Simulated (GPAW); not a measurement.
```xyz
2
Lattice="0.000 2.810 2.810 2.810 0.000 2.810 2.810 2.810 0.000" Properties=species:S:1:pos:R:3 pbc="T T T" subject="How NaCl absorbs and reflects light" method="DFT, PBE, plane-wave PAW (GPAW data sets), scalar-relativistic, RPA, optical limit (and 2 further levels or steps)" program="GPAW 26.7.0" settings_of_one_run="response mesh 11×11×11, line width 0.1 eV, local field cutoff 60 eV, cutoff 500 eV, RPA kernel" cost="3 runs, 68 s in all on 1 thread of Arm Neoverse V1, shared host (the runs of this entry)" notes="The database entry behind the starting cell differs from later determinations by our own check (an axis about 0.4 % short against later determinations). Excitons and phonon-assisted transitions are missing; PBE gaps are as a rule too small, which pulls the onset down and ε∞ up. Distinct maxima of Im ε, read by a parabola through the highest points, lie at 7.82 eV (2.3), 8.49 eV (3.1), 8.85 eV (3.5) and 11.52 eV (2.5)." electronic_dielectric_constant_eps_infinity_mean_over_x_y_and_z_by_symmetry_where_fewer_were_run_rpa="2.32" main_peak_of_im_epsilon_first_axis="8.85 eV"
Cl    2.810    2.810    2.810
Na    0.000    0.000    0.000
```

[Machine, clock and banner lines and Python warnings are left out of the logs.]

[Logs are printed without paths, hosts, clocks, repeated set-up lines and the standing remarks that a program may print on its own settings, such as how far it seeks lower states.]

[Hosts, paths, dates, database ids (printed as entryN), source tags and the programs' standing remarks are cut or masked in the printed files.]
